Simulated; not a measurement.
All by the program, LDA, independent particles, without spin-orbit coupling, without spin polarisation; meshes and broadenings differ.

Task: Order these by electronic dielectric constant ε∞ (mean of the axes), highest first.
A. Bi2Te2Pb2S3 (P-3m1), 29.6 Å³ an atom
B. GeS (Pnma), 20.5 Å³ an atom
C. PtS2 (P-3m1), 18.3 Å³ an atom
D. RbScS2 (R-3m), 24.0 Å³ an atom

Result: A (22.60), C (18.67), B (15.03), D (6.80).

For reference: RbScS2, least direct gap 2.33 eV, ε∞ = 7.12 along the first axis, strongest peak along the first axis at 2.77 eV; Bi2Te2Pb2S3, least direct gap 0.27 eV, ε∞ = 23.09 along the first axis, strongest peak along the first axis at 2.30 eV; PtS2, least direct gap 1.02 eV, ε∞ = 21.21 along the first axis, strongest peak along the first axis at 1.67 eV; GeS, least direct gap 1.04 eV, ε∞ = 15.36 along the first axis, strongest peak along the first axis at 3.94 eV.

Wall times in the study that this comes from, which may hold more runs than are used here (cutoff 420 eV), on shared hosts:

| run | level | formula | atoms | k-mesh | dense mesh | hardware | wall time |
| --- | --- | --- | --- | --- | --- | --- | --- |
| SCF and bands | PBE | RbScS2 | 4 | 7×7×7 | – | 4 threads of Arm Neoverse V1 | 5.9 s |
| SCF and optical response | LDA | RbScS2 | 4 | 7×7×7 | 8×8×8 | 4 threads of Arm Neoverse V1 | 70 s |
| SCF and bands | PBE | Bi2Te2Pb2S3 | 9 | 6×6×2 | – | 4 threads of Intel Xeon 6975P-C (Granite Rapids) | 6.1 s |
| SCF and optical response | LDA | Bi2Te2Pb2S3 | 9 | 6×6×2 | 6×6×2 | 4 threads of Intel Xeon 6975P-C (Granite Rapids) | 92 s |
| SCF and bands | LDA | PtS2 | 3 | 8×8×5 | – | 4 threads of AMD EPYC (Zen 3) | 2.4 s |
| SCF and optical response | LDA | PtS2 | 3 | 8×8×5 | 12×12×6 | 4 threads of AMD EPYC (Zen 3) | 56 s |
| SCF and bands | PBE | GeS | 8 | 2×6×5 | – | 4 threads of Intel Xeon Platinum 8488C (Sapphire Rapids) | 4.8 s |
| SCF and optical response | LDA | GeS | 8 | 2×6×5 | 2×6×6 | 4 threads of Intel Xeon Platinum 8488C (Sapphire Rapids) | 51 s |
